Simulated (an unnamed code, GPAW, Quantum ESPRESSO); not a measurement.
# Bands by layer and vacuum level of monolayer ZrSeS, part 7 of 9

Aim: the bands that angle-resolved photoemission would see on monolayer ZrSeS, and the vacuum level.

unnamed code, Quantum ESPRESSO 7.5 and GPAW 26.7.0; DFT, LDA, plane-wave PAW, default files, scalar-relativistic (the session's first sound run).

So far. Step 2 (The crystal that the slab is cut from): At this lattice the functional leaves a pressure of -4.4 GPa, which narrows the bands against the functional's own equilibrium. Step 4 (Bands by layer): The largest force component on a free atom is 0.107 eV/Å. The relaxation held a dispersion term that this run leaves out, so the two needn't agree; the term doesn't enter the levels.

### Step 9. Quantum ESPRESSO: bands

Level of this step: DFT, LDA, plane waves, ultrasoft GBRV pseudopotentials, scalar-relativistic (Quantum ESPRESSO).

The bands are solved at chosen points on the fixed potential, and their plane-wave coefficients give each state's share by layer.

bands.in

```
&control
  calculation = 'bands'
  prefix = 'pes'
  outdir = './tmp'
  pseudo_dir = './pp'
  verbosity = 'high'
  tefield = .true.
  dipfield = .true.
/
&system
  ibrav = 0
  nat = 3
  ntyp = 3
  ecutwfc = 40.0
  ecutrho = 200.0
  occupations = 'smearing'
  nbnd = 20
  smearing = 'fd'
  degauss = 0.00147
  edir = 3
  emaxpos = 0.98
  eopreg = 0.04
  eamp = 0.0
/
&electrons
  conv_thr = 1.8e-08
  mixing_beta = 0.3
  electron_maxstep = 120
  mixing_mode = 'local-TF'
  diago_full_acc = .true.
/
ATOMIC_SPECIES
S 32.0600 s_lda_v1.4.uspp.F.UPF
Zr 91.2240 zr_lda_v1.uspp.F.UPF
Se 78.9710 se_lda_v1.uspp.F.UPF
CELL_PARAMETERS angstrom
 3.750023834 0.000000000 0.000000000
 -1.875011917 3.247615905 0.000000000
 0.000000000 0.000000000 17.997287894
ATOMIC_POSITIONS crystal
S 0.333333333 0.666666667 0.580424045
Zr 0.000000000 -0.000000000 0.506680378
Se 0.666666667 0.333333333 0.419396122
K_POINTS crystal
48
 0.33333333 0.33333333 0.00000000 1
 0.31666667 0.31666667 0.00000000 1
 0.30000000 0.30000000 0.00000000 1
 0.28333333 0.28333333 0.00000000 1
 0.26666667 0.26666667 0.00000000 1
 0.25000000 0.25000000 0.00000000 1
 ! [... 40 more points ...]
 0.36666667 0.26666667 0.00000000 1
 0.35000000 0.30000000 0.00000000 1
```

Launch:

```bash
OMP_NUM_THREADS=1 mpirun -n 4 pw.x -nk 4 -in bands.in > bands.out
```

Log:

```text
[banner, memory and clock lines left out]
Program PWSCF v.7.5 starts

          URL

     Presently no symmetry can be used with electric field

     Atomic positions and unit cell read from directory:
     ./tmp/pes.save/

     G-vector sticks info

     bravais-lattice index     =            0
     lattice parameter (alat)  =       7.0865  a.u.
     unit-cell volume          =    1479.1164 (a.u.)^3
     number of atoms/cell      =            3
     number of atomic types    =            3
     number of electrons       =        24.00
     number of Kohn-Sham states=           20
     kinetic-energy cutoff     =      40.0000  Ry
     charge density cutoff     =     200.0000  Ry
     Exchange-correlation= SLA  PZ   NOGX NOGC
                           (   1   1   0   0   0   0   0)

     celldm(1)=   7.086518  celldm(2)=   0.000000  celldm(3)=   0.000000
     celldm(4)=   0.000000  celldm(5)=   0.000000  celldm(6)=   0.000000

     crystal axes: (cart. coord. in units of alat)
               a(1) = (   1.000000   0.000000   0.000000 )
               a(2) = (  -0.500000   0.866025   0.000000 )
               a(3) = (   0.000000   0.000000   4.799246 )

     reciprocal axes: (cart. coord. in units 2 pi/alat)
               b(1) = (  1.000000  0.577350 -0.000000 )
               b(2) = (  0.000000  1.154701  0.000000 )
               b(3) = (  0.000000 -0.000000  0.208366 )

     PseudoPot. # 1 for S  read from file:
     ./pp/s_lda_v1.4.uspp.F.UPF
     Pseudo is Ultrasoft + core correction, Zval =  6.0
     Generated by new atomic code, or converted to UPF format
     Using radial grid of  907 points,  6 beta functions with:
                l(1) =   0
                l(2) =   0
                l(3) =   1
                l(4) =   1
                l(5) =   2
                l(6) =   2
     Q(r) pseudized with  8 coefficients,  rinner =    1.300   1.300   1.300
                                                       1.300   1.300

     PseudoPot. # 2 for Zr read from file:
     ./pp/zr_lda_v1.uspp.F.UPF
     Pseudo is Ultrasoft + core correction, Zval = 12.0
     Generated by new atomic code, or converted to UPF format
     Using radial grid of  887 points,  6 beta functions with:
                l(1) =   0
                l(2) =   0
                l(3) =   1
                l(4) =   1
                l(5) =   2
                l(6) =   2
     Q(r) pseudized with  6 coefficients,  rinner =    1.200   1.200   1.200
                                                       1.200   1.200

     PseudoPot. # 3 for Se read from file:
     ./pp/se_lda_v1.uspp.F.UPF
     Pseudo is Ultrasoft + core correction, Zval =  6.0
     Generated by new atomic code, or converted to UPF format
     Using radial grid of  877 points,  6 beta functions with:
                l(1) =   0
                l(2) =   0
                l(3) =   1
                l(4) =   1
                l(5) =   2
                l(6) =   2
     Q(r) pseudized with  8 coefficients,  rinner =    1.300   1.300   1.300
                                                       1.300   1.300

     atomic species   valence    mass     pseudopotential
     S                 6.00    32.06000     S ( 1.00)
     Zr               12.00    91.22400     Zr( 1.00)
     Se                6.00    78.97100     Se( 1.00)

     No symmetry found

                                    s                        frac. trans.

      isym =  1     identity

 cryst.   s( 1) = (     1          0          0      )
                  (     0          1          0      )
                  (     0          0          1      )

 cart.    s( 1) = (  1.0000000  0.0000000  0.0000000 )
                  (  0.0000000  1.0000000  0.0000000 )
                  (  0.0000000  0.0000000  1.0000000 )

   Cartesian axes

     site n.     atom                  positions (alat units)
         1        S      tau(   1) = (  -0.0000000   0.5773503   2.7855979  )
         2        Zr     tau(   2) = (   0.0000000   0.0000000   2.4316839  )
         3        Se     tau(   3) = (   0.5000000   0.2886751   2.0127853  )

   Crystallographic axes

     site n.     atom                  positions (cryst. coord.)
         1        S      tau(   1) = (  0.3333333  0.6666667  0.5804240  )
         2        Zr     tau(   2) = (  0.0000000  0.0000000  0.5066804  )
         3        Se     tau(   3) = (  0.6666667  0.3333333  0.4193961  )

     number of k points=    48  Fermi-Dirac smearing, width (Ry)=  0.0015
                       cart. coord. in units 2pi/alat
        k(    1) = (   0.3333333   0.5773503   0.0000000), wk =   0.0416667
        k(    2) = (   0.3166667   0.5484828   0.0000000), wk =   0.0416667
        k(    3) = (   0.3000000   0.5196152   0.0000000), wk =   0.0416667
        k(    4) = (   0.2833333   0.4907477   0.0000000), wk =   0.0416667
        k(    5) = (   0.2666667   0.4618802   0.0000000), wk =   0.0416667
        k(    6) = (   0.2500000   0.4330127   0.0000000), wk =   0.0416667
        k(    7) = (   0.2333333   0.4041452   0.0000000), wk =   0.0416667
        k(    8) = (   0.2166667   0.3752777   0.0000000), wk =   0.0416667
        k(    9) = (   0.2000000   0.3464102   0.0000000), wk =   0.0416667
        k(   10) = (   0.1833333   0.3175426   0.0000000), wk =   0.0416667
        k(   11) = (   0.1666667   0.2886751   0.0000000), wk =   0.0416667
        k(   12) = (   0.1500000   0.2598076   0.0000000), wk =   0.0416667
        k(   13) = (   0.1333333   0.2309401   0.0000000), wk =   0.0416667
        k(   14) = (   0.1166667   0.2020726   0.0000000), wk =   0.0416667
        k(   15) = (   0.1000000   0.1732051   0.0000000), wk =   0.0416667
        k(   16) = (   0.0833333   0.1443376   0.0000000), wk =   0.0416667
[...]
cryst. coord.
[...]
k(   41) = (   0.4666667   0.0666667   0.0000000), wk =   0.0416667
        k(   42) = (   0.4500000   0.1000000   0.0000000), wk =   0.0416667
        k(   43) = (   0.4333333   0.1333333   0.0000000), wk =   0.0416667
        k(   44) = (   0.4166667   0.1666667   0.0000000), wk =   0.0416667
        k(   45) = (   0.4000000   0.2000000   0.0000000), wk =   0.0416667
        k(   46) = (   0.3833333   0.2333333   0.0000000), wk =   0.0416667
        k(   47) = (   0.3666667   0.2666667   0.0000000), wk =   0.0416667
        k(   48) = (   0.3500000   0.3000000   0.0000000), wk =   0.0416667

     Dense  grid:    70581 G-vectors     FFT dimensions: (  32,  32, 160)

     Smooth grid:    50675 G-vectors     FFT dimensions: (  30,  30, 144)

     The potential is recalculated from file :
     ./tmp/pes.save/charge-density

     negative rho (up, down):  6.300E-02 0.000E+00

     Adding external electric field

     Computed dipole along edir(3) :
        Elec. dipole          0.0227 Ry au,          0.0578 Debye
        Ion. dipole           0.0229 Ry au,          0.0581 Debye
        Dipole                0.0137 Ry au,          0.0349 Debye
        Dipole field          0.0001 Ry au,

        Potential amp.       -0.0076 Ry
        Total length         32.6495 bohr

     Starting wfcs are   21 randomized atomic wfcs

     Band Structure Calculation
     Davidson diagonalization with overlap

     Computing kpt #:     1  of    12 on this pool

     Computing kpt #:     2  of    12 on this pool

     Computing kpt #:     3  of    12 on this pool

     Computing kpt #:     4  of    12 on this pool

     Computing kpt #:     5  of    12 on this pool

     Computing kpt #:     6  of    12 on this pool

     Computing kpt #:     7  of    12 on this pool

     Computing kpt #:     8  of    12 on this pool

     Computing kpt #:     9  of    12 on this pool

     Computing kpt #:    10  of    12 on this pool

     Computing kpt #:    11  of    12 on this pool

     Computing kpt #:    12  of    12 on this pool

     ethr =  7.50E-11,  avg # of iterations = 81.3

     End of band structure calculation

          k = 0.3333 0.5774 0.0000 (  6387 PWs)   bands (ev):

   -50.8119 -28.9851 -28.9753 -28.8943 -13.5249 -13.4666  -5.4777  -5.2563
    -5.1862  -3.8531  -3.6865  -3.6081   0.0175   0.7484   1.0805   2.8782
     3.2062   6.1533   6.3913   6.6834

          k = 0.3167 0.5485 0.0000 (  6373 PWs)   bands (ev):

   -50.8120 -28.9921 -28.9672 -28.8945 -13.5327 -13.4639  -5.5215  -5.2965
    -5.0833  -3.8616  -3.7504  -3.5343   0.0150   0.7409   1.0829   2.8300
     3.2706   6.1244   6.3129   6.5540

          k = 0.3000 0.5196 0.0000 (  6361 PWs)   bands (ev):

   -50.8122 -29.0001 -28.9555 -28.8951 -13.5473 -13.4656  -5.6001  -5.3071
    -4.9414  -3.8888  -3.8248  -3.4244   0.0126   0.7182   1.0852   2.7404
     3.3999   6.0132   6.2033   6.4170

          k = 0.2833 0.4907 0.0000 (  6359 PWs)   bands (ev):

   -50.8126 -29.0056 -28.9435 -28.8961 -13.5622 -13.4797  -5.6613  -5.2998
    -4.8099  -3.9226  -3.8865  -3.3044   0.0103   0.6877   1.0806   2.6555
     3.5266   5.8442   6.1091   6.3226

          k = 0.2667 0.4619 0.0000 (  6355 PWs)   bands (ev):

   -50.8131 -29.0081 -28.9317 -28.8976 -13.5759 -13.5082  -5.6896  -5.2872
    -4.7038  -3.9674  -3.9171  -3.1763   0.0010   0.6569   1.0718   2.5830
     3.6110   5.6888   5.9859   6.2971

          k = 0.2500 0.4330 0.0000 (  6333 PWs)   bands (ev):

   -50.8138 -29.0073 -28.9206 -28.8992 -13.5911 -13.5481  -5.6827  -5.2736
    -4.6309  -4.0419  -3.8872  -3.0419  -0.0221   0.6245   1.0728   2.5178
     3.6234   5.5728   5.8509   6.3195

          k = 0.2333 0.4041 0.0000 (  6315 PWs)   bands (ev):

   -50.8147 -29.0032 -28.9117 -28.8996 -13.6300 -13.5764  -5.6449  -5.2578
    -4.5934  -4.1175  -3.8194  -2.9037  -0.0586   0.5803   1.0982   2.4550
     3.5507   5.4845   5.7193   6.3649

          k = 0.2167 0.3753 0.0000 (  6315 PWs)   bands (ev):

   -50.8157 -28.9958 -28.9096 -28.8941 -13.7004 -13.5835  -5.5867  -5.2322
    -4.5949  -4.1736  -3.7264  -2.7654  -0.1009   0.5193   1.1459   2.3969
     3.4034   5.3722   5.6075   6.3602

          k = 0.2000 0.3464 0.0000 (  6321 PWs)   bands (ev):

[...]
3.2068   5.2062   5.5033   6.1702

          k = 0.1833 0.3175 0.0000 (  6319 PWs)   bands (ev):

[...]
2.9887   5.0095   5.3687   5.9492

          k = 0.1667 0.2887 0.0000 (  6301 PWs)   bands (ev):

[...]
2.7735   4.8023   5.1996   5.7232

          k = 0.1500 0.2598 0.0000 (  6305 PWs)   bands (ev):

[...]
2.5830   4.5933   5.0120   5.4974

          k = 0.1333 0.2309 0.0000 (  6281 PWs)   bands (ev):

[...]
2.5688   4.3851   4.8206   5.2744

          k = 0.1167 0.2021 0.0000 (  6289 PWs)   bands (ev):

[...]
2.6925   4.1771   4.6347   5.0583

          k = 0.1000 0.1732 0.0000 (  6293 PWs)   bands (ev):

[...]
2.8191   3.9673   4.4595   4.8560

          k = 0.0833 0.1443 0.0000 (  6317 PWs)   bands (ev):

[...]
2.9387   3.7570   4.2985   4.6762

[...]
k = 0.4667 0.3464 0.0000 (  6324 PWs)   bands (ev):

[...]
3.8163   4.4731   4.8200   6.2660

          k = 0.4500 0.3753 0.0000 (  6336 PWs)   bands (ev):

[...]
3.8175   4.6647   4.9715   6.4217

          k = 0.4333 0.4041 0.0000 (  6335 PWs)   bands (ev):

[...]
3.7867   4.8893   5.1710   6.5698

          k = 0.4167 0.4330 0.0000 (  6339 PWs)   bands (ev):

[...]
3.7246   5.1384   5.4045   6.5931

          k = 0.4000 0.4619 0.0000 (  6335 PWs)   bands (ev):

   -50.8127 -29.0228 -28.9245 -28.8964 -13.6418 -13.4021  -5.9422  -5.2155
    -4.5263  -4.0166  -3.8074  -3.2646  -0.1940   0.8162   1.0793   2.7658
     3.6334   5.4066   5.6525   6.5593

          k = 0.3833 0.4907 0.0000 (  6351 PWs)   bands (ev):

   -50.8124 -29.0136 -28.9388 -28.8956 -13.6017 -13.4226  -5.8053  -5.2624
    -4.6962  -3.9383  -3.8514  -3.3428  -0.0893   0.7725   1.0843   2.7449
     3.5183   5.6866   5.8877   6.5367

          k = 0.3667 0.5196 0.0000 (  6375 PWs)   bands (ev):

   -50.8122 -29.0034 -28.9531 -28.8949 -13.5647 -13.4429  -5.6623  -5.2926
    -4.8901  -3.8754  -3.8337  -3.4356  -0.0213   0.7484   1.0858   2.7731
     3.3896   5.9569   6.0833   6.5449

          k = 0.3500 0.5485 0.0000 (  6377 PWs)   bands (ev):

   -50.8120 -28.9928 -28.9666 -28.8944 -13.5361 -13.4598  -5.5337  -5.2950
    -5.0722  -3.8591  -3.7527  -3.5355   0.0105   0.7452   1.0828   2.8357
     3.2676   6.1191   6.2792   6.5918

     XML data file, pseudopotentials, collected wavefunctions

```

A(k,E), total over k along the path and E. Zero: valence-band maximum.

Ten even steps from '0' (0.01 eV⁻¹) to '9' (3.04 eV⁻¹), each cell a mean:
```
344433787552114422441000003443
000112223100000244200000000000
111112210000000000111222211111
876643344310001345688888889888
334455431244444345311000001223
444455578873125521000000003444
000000001148985444444322342000
000000000001110000011222100000
000000000017972100000000000000
000003445894139986521000000000
001442135554444524589977632100
765224434100000141001123477567
899975441000000014212333357998
114566544434443445899889876521
886556776677667666655544455579
776665445554444555542000001467
000000000001110000013443344200
000000000000000000000011100000
000000000000000000000000000000
000000000000000000000000000000
000000000000000000000000000000
000000000000000000000000000000
```
Columns: k along the path (Å⁻¹) from 0 to 2.64; rows upwards: E (eV) from -7.30 to 4.63.

Peaks of A(k,E) at the labelled points: for each region the eleven nearest the zero at most, each over 6 % of that point's highest, and the highest may be left out; weight and spread sum the levels within three half widths or 0.3 eV, so near peaks share levels. Peaks of the spectral function, the first 40 of 88 rows:

```csv
point,weight on,E (eV),A (1/eV),weight near the peak,rms spread of levels (eV)
K,total,-3.66,4.116,3,0.124
K,total,-3.42,6.134,3,0.124
K,total,-2.02,4.643,3,0.102
K,total,-1.86,6.198,3,0.102
K,total,1.82,3.286,1,0
K,total,2.56,3.502,1,0
K,total,2.88,3.5,1,0
K,total,4.68,3.48,1,0
K,top,-3.68,2.281,1.126,0.115
K,top,-3.46,1.856,1.126,0.115
K,top,-2.04,1.741,0.842,0.118
K,top,-1.82,1.331,0.842,0.118
K,top,1.82,0.604,0.185,0
K,top,2.56,0.451,0.124,0
K,top,2.88,0.559,0.162,0
K,top,4.68,0.37,0.086,0
K,middle,-3.66,0.593,0.522,0.119
K,middle,-3.4,1.179,0.522,0.119
K,middle,-1.88,1.388,0.602,0.086
K,middle,1.82,1.648,0.503,0
K,middle,2.56,1.755,0.504,0
K,middle,2.88,1.692,0.483,0
K,middle,4.68,1.423,0.417,0
K,bottom,-3.4,2.132,0.739,0.041
K,bottom,-1.84,2.73,1.072,0.072
K,bottom,1.82,0.237,0.069,0
K,bottom,2.56,0.495,0.141,0
K,bottom,2.88,0.535,0.154,0
K,bottom,4.68,0.872,0.265,0
Γ,total,-4,3.252,1,0
Γ,total,-3.02,6.399,2,0
Γ,total,-1,3.277,1,0
Γ,total,0,6.461,2,0
Γ,total,1.2,6.435,2,0
Γ,total,2.22,3.259,1,0
Γ,top,-4,1.008,0.309,0
Γ,top,-3.02,2.304,0.722,0
Γ,top,-1,0.806,0.245,0
Γ,top,0,1.797,0.558,0
Γ,top,1.2,0.959,0.294,0
```

Levels are drawn here with a half width of 0.1 eV, so heights of A(k,E) don't compare between steps with other widths.

(Continued in part 8 of 9.)

[Logs are printed without paths, hosts, clocks, repeated set-up lines and the standing remarks that a program may print on its own settings, such as how far it seeks lower states.]

[Hosts, paths, dates, database ids (printed as entryN), source tags and the programs' standing remarks are cut or masked in the printed files.]

[Maps of the electrostatic potential energy from the unnamed code leave out the sawtooth potential of an applied field or a dipole correction, so their vacuum need not be flat; work functions include it.]
